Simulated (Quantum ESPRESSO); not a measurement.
# LiH (Fm-3m): functionals and potentials for phonons, part 4 of 4

Aim: how far do the phonons of LiH (Fm-3m) hang on the functional and the potentials?

Quantum ESPRESSO 7.5; DFT LDA, scalar-relativistic, plane waves, PseudoDojo norm-conserving pseudopotentials.

So far. Step 11 (Zone-centre analysis, PBE, PseudoDojo NC): With PBE and PseudoDojo NC the highest optical mode lies at 584 cm⁻¹, -9.6 % from the first level, in a cell 7.7 % larger. Step 13 (Modes along a direction of q (0 0 1)): The field moves one mode, from 584 to 1078 cm⁻¹; the others stay.

The database entry behind the starting cell differs from later determinations by our own check (the deuteride, about 0.2 % short), so it need not match the best structure at ambient conditions.

**16. Zone-centre response, PBEsol, PseudoDojo NC**

Level of this step: DFT PBEsol, scalar-relativistic, plane waves, PseudoDojo norm-conserving pseudopotentials (Quantum ESPRESSO).

It starts from a fresh copy of the ground state of step 15.

The input, ph.in:

```
phonons
&inputph
   prefix = 'x'
   outdir = './tmp'
   fildyn = 'g.dyn'
   tr2_ph = 1.0d-18
   epsil = .true.
/
0.000000000000 0.000000000000 0.000000000000
```

Launch:

```bash
> OMP_NUM_THREADS=1 mpirun -n 4 ph.x -nk 4 -in ph.in > ph.out
```

The program printed:

```text
[banners, grids, parts of the stress and lines that vanish by symmetry left out]
[banner, memory and clock lines left out]
Program PHONON v.7.5

[...]
Exchange-correlation= PBESOL
                           (   1   4  10   8   0   0   0)
[...]
kinetic-energy cut-off    =      74.0000  Ry
     charge density cut-off    =     296.0000  Ry
     convergence threshold     =      1.0E-18
[...]
Exchange-correlation= PBESOL
                           (   1   4  10   8   0   0   0)
[...]
q = (   0.0000000   0.0000000   0.0000000 )
     49 Sym.Ops. (with q -> -q+G )
     G cutoff =  212.0708  (   9257 G-vectors)     FFT grid: ( 30, 30, 30)
     number of k points=    29
[...]
Mode symmetry, O_h (m-3m)  point group:
[...]
Dielectric constant
[...]
End of electric fields calculation
          Dielectric constant in cartesian axis
          (       4.820963308       0.000000000       0.000000000 )
[...]
Ey  (        0.00000        1.02330        0.00000 )
      Ez  (       -0.00000       -0.00000        1.02330 )
           atom    2  H     Mean Z*:       -1.02974
      Ex  (       -1.02974       -0.00000        0.00000 )
      Ey  (       -0.00000       -1.02974       -0.00000 )
      Ez  (        0.00000       -0.00000       -1.02974 )
          Effective charges Sum: Mean:       -0.00644
[...]
Effective charges (d Force / dE) in cartesian axis with asr applied:
           atom    1  Li    Mean Z*:        1.02652
[...]
atom    2  H     Mean Z*:       -1.02652
[...]
q = (    0.000000000   0.000000000   0.000000000 )
[...]
freq (    1) =      -1.452735 [THz] =     -48.458008 [cm-1]
     freq (    2) =      -1.452735 [THz] =     -48.458008 [cm-1]
     freq (    3) =      -1.452735 [THz] =     -48.458008 [cm-1]
     freq (    4) =      18.571855 [THz] =     619.490395 [cm-1]
     freq (    5) =      18.571855 [THz] =     619.490395 [cm-1]
     freq (    6) =      18.571855 [THz] =     619.490395 [cm-1]
[...]
Mode symmetry, O_h (m-3m)  point group:
     freq (   1-   3) =        -48.5  [cm-1]   --> T_1u G_15  G_4- I
     freq (   4-   6) =        619.5  [cm-1]   --> T_1u G_15  G_4- I
```

Run time: 11 s. Hardware: 4 MPI ranks of Intel Xeon at 2.70GHz, shared host; 44 s of CPU time.

Numbers from this step:

- miss of the charge sum rule: 0.006440 e
- largest acoustic frequency at the zone centre before the sum rule: -48.46 cm⁻¹
- highest optical zone-centre mode (no LO-TO term): 619.5 cm⁻¹
- lowest optical zone-centre mode: 619.5 cm⁻¹
- mean high-frequency dielectric constant: 4.821
- largest Born charge in size (third of the trace): 1.030 e

Born charge (rows field, columns displacement), before the sum rule (e), principal values of the symmetric part by kind of site:

```csv
atom,atoms with these values,low,middle,high,mean
Li1,1,1.02,1.02,1.02,1.02
H2,1,-1.03,-1.03,-1.03,-1.03
```

In full for Li1:

```
1.02 0.00 0.00
0.00 1.02 0.00
0.00 0.00 1.02
```

The acoustic modes at Γ come out as far as 48.5 cm⁻¹ from zero, where they should vanish, a sizeable error of basis and grid or of the response kernel of this functional; the Born charges miss their sum rule by 0.0064 e, which is good.

**17. Modes with the sum rule, PBEsol, PseudoDojo NC**

The input, dynmat.in:

```
&input
   fildyn = 'g.dyn'
   asr = 'simple'
   fileig = 'dynmat.eig'
   lperm = .true.
/
```

Launch:

```bash
> dynmat.x -in dynmat.in > dynmat.out
```

The program printed:

```text
[banners, grids, parts of the stress and lines that vanish by symmetry left out]
[banner, memory and clock lines left out]
Program DYNMAT v.7.5

     Reading Dynamical Matrix from file g.dyn
     ...Force constants read
     ...epsilon and Z* read
     A direction for q was not specified:TO-LO splitting will be absent

     Polarizability (A^3 units)
     multiply by 0.439821 for Clausius-Mossotti correction
         4.792641    0.000000    0.000000
         0.000000    4.792641    0.000000
[...]
IR activities are in (D/A)^2/amu units

# mode   [cm-1]    [THz]      IR
    1     -0.00   -0.0000    0.0000
    2     -0.00   -0.0000    0.0000
    3      0.00    0.0000    0.0000
    4    620.58   18.6044   27.6210
    5    620.58   18.6044   27.6210
    6    620.58   18.6044   27.6210

Electronic dielectric permittivity tensor (relative, adimensional)
[...]
... with zone-center polar mode contributions
[...]
-0.000000   14.525880    0.000000
         0.000000    0.000000   14.525880
```

Wall time 0.71 s (1 thread).

Read from the output:

```yaml
highest_optical_zone_centre_mode_no_lo_to_term: 620.6 cm⁻¹
lowest_optical_zone_centre_mode: 620.6 cm⁻¹
mean_static_dielectric_constant: 14.53
```

Unit eigenvectors of the mass-weighted matrix after the sum rule; no LO-TO term. Modes at Γ, with each element's share of the kinetic energy:

```csv
mode,frequency (cm⁻¹),symmetry,Li %,H %
1,0.0,acoustic,87,13
2,0.0,acoustic,87,13
3,0.0,acoustic,87,13
4,620.6,T1u,13,87
5,620.6,T1u,13,87
6,620.6,T1u,13,87
```

With PBEsol and PseudoDojo NC the highest optical mode lies at 621 cm⁻¹, -3.9 % from the first level, in a cell 5.5 % larger.

**18. A frozen mode, PBEsol, PseudoDojo NC**

The atoms are moved along one mode, by 0.015 Å at most in any Cartesian component, and the restoring forces give its frequency without the response code: a check of the response kernel of this functional.

The input, frozen.in:

```
&control
   calculation = 'scf'
   prefix = 'x'
   outdir = './tmp'
   pseudo_dir = './pseudo'
   tprnfor = .true.
/
&system
   ibrav = 0
   nat = 2
   ntyp = 2
   ecutwfc = 74.0
   occupations = 'fixed'
   nbnd = 4
/
&electrons
   conv_thr = 1.0d-11
   mixing_beta = 0.7
   electron_maxstep = 100
/
ATOMIC_SPECIES
 Li      6.9400  Li.upf
 H       1.0080  H.upf
CELL_PARAMETERS angstrom
     0.000000000    1.990034575    1.990034575
     1.990034575    0.000000000    1.990034575
     1.990034575    1.990034575    0.000000000
ATOMIC_POSITIONS crystal
 Li    -0.000547382  -0.000547382   0.000547382
 H      0.503768779   0.503768779   0.496231221
K_POINTS automatic
 8 8 8 0 0 0
```

Launch:

```bash
> OMP_NUM_THREADS=1 mpirun -n 4 pw.x -nk 4 -in frozen.in > frozen.out
```

The program printed:

```text
[banners, grids, parts of the stress and lines that vanish by symmetry left out]
[banner, memory and clock lines left out]
Program PWSCF v.7.5

[...]
kinetic-energy cutoff     =      74.0000  Ry
     charge density cutoff     =     296.0000  Ry
     scf convergence threshold =      1.0E-11
[...]
Exchange-correlation= PBESOL
                           (   1   4  10   8   0   0   0)
[...]
8 Sym. Ops. (no inversion) found
[...]
number of k points=    59
[...]
End of self-consistent calculation
[...]
highest occupied, lowest unoccupied level (ev):     0.8153    3.5507
!    total energy              =     -15.52160018 Ry
[...]
convergence has been achieved in   7 iterations
[...]
atom    1 type  1   force =    -0.00000000    0.00000000    0.00083468
     atom    2 type  2   force =     0.00000000   -0.00000000   -0.00083468
     Total force =     0.001180     Total SCF correction =     0.000000

     XML data file, charge density, pseudopotentials, collected wavefunctions
```

Wall time 2.8 s (4 MPI ranks).

This step gave:

```yaml
frequency_from_the_forces: 621.3 cm⁻¹
frequency_from_linear_response: 620.6 cm⁻¹
```

The forces give 621.3 cm⁻¹ against 620.6 cm⁻¹ from linear response after the sum rule and 619.5 cm⁻¹ before it.

**19. Modes along a direction of q (0 0 1)**

The input, dynmat.in:

```
&input
   fildyn = 'g.dyn'
   asr = 'simple'
   fileig = 'dynmat.eig'
   q(1) = 0.0
   q(2) = 0.0
   q(3) = 1.0
/
```

Launch:

```bash
> dynmat.x -in dynmat.in > dynmat.out
```

The program printed:

```text
[banner, memory and clock lines left out]
Program DYNMAT v.7.5

     Reading Dynamical Matrix from file g.dyn
     ...Force constants read
     ...epsilon and Z* read

     Polarizability (A^3 units)
     multiply by 0.439821 for Clausius-Mossotti correction
         4.792641    0.000000    0.000000
         0.000000    4.792641    0.000000
         0.000000    0.000000    4.792641

     IR activities are in (D/A)^2/amu units

# mode   [cm-1]    [THz]      IR
    1     -0.00   -0.0000    0.0000
    2     -0.00   -0.0000    0.0000
    3      0.00    0.0000    0.0000
    4    620.58   18.6044   27.6210
    5    620.58   18.6044   27.6210
    6   1077.21   32.2938   27.6210
```

The job ended after 0.72 s (1 thread).

Numbers from this step:

* highest mode moved by the LO-TO term: 1077 cm⁻¹

Zone-centre frequencies as printed; negative means imaginary. Modes:

```csv
mode,frequency (cm⁻¹)
1,0
2,0
3,0
4,620.6
5,620.6
6,1077
```

The field moves one mode, from 621 to 1077 cm⁻¹; the others stay.

**20. The ladder**

Simple sum rule. Levels:

```csv
functional,potentials,ecutwfc (Ry),k mesh,volume (Å³/atom),pressure (GPa),gap (eV),optical mode 1 (cm⁻¹),optical mode 2 (cm⁻¹),optical mode 3 (cm⁻¹),mean ε∞,CPU time (s)
LDA,PseudoDojo norm-conserving,74,8x8x8,7.47,-0.04,2.544,646,646,646,5.196,52.1
PBE,PseudoDojo norm-conserving,74,8x8x8,8.042,-0.03,2.988,584.2,584.2,584.2,4.453,57.5
PBEsol,PseudoDojo norm-conserving,74,8x8x8,7.881,-0.04,2.735,620.6,620.6,620.6,4.821,52.6
```

**21. Outcome**

| Property | Result |
| --- | --- |
| space group after relaxation | Fm-3m |
| volume per atom | 7.47 Å³ |
| gap on the k-mesh | 2.54 eV |
| highest optical zone-centre mode (no LO-TO term) | 646.0 cm⁻¹ |
| highest mode moved by the LO-TO term | 1094 cm⁻¹ |
| mean high-frequency dielectric constant | 5.20 |
| largest Born charge in size (third of the trace) | 1.05 e |
| mean static dielectric constant | 14.9 |
| imaginary optical modes at the zone centre, first level (no q mesh in this session) | none |
| highest listed optical mode, LDA with PseudoDojo NC | 646.0 cm⁻¹ |
| highest listed optical mode, PBE with PseudoDojo NC | 584.2 cm⁻¹ |
| highest listed optical mode, PBEsol with PseudoDojo NC | 620.6 cm⁻¹ |

**Reading.** Counted from their means, the levels span 7.3 % in volume and 10.0 % in the highest listed mode. Levels with a larger cell give a softer mode. ε∞ runs from 4.453 to 5.196 over the levels. At the LDA level the optical modes of LiH (Fm-3m) at the zone centre (no LO-TO term) lie at 646 cm⁻¹. Along the directions run, the highest mode that the macroscopic field moves lies at 1094 cm⁻¹. Lattice motion raises the mean dielectric constant from 5.196 to 14.90. The Lyddane-Sachs-Teller relation holds: (ωLO/ωTO)² is 2.87 and ε₀/ε∞ is 2.87. These are harmonic frequencies at zero temperature: anharmonic shifts and linewidths and thermal expansion are left out.

[Host names and launcher messages were left out of these logs when they were recorded.]

[Logs are printed without paths, hosts, clocks, repeated set-up lines and the standing remarks that a program may print on its own settings, such as how far it seeks lower states.]

[Hosts, paths, dates, database ids (printed as entryN), source tags and the programs' standing remarks are cut or masked in the printed files.]
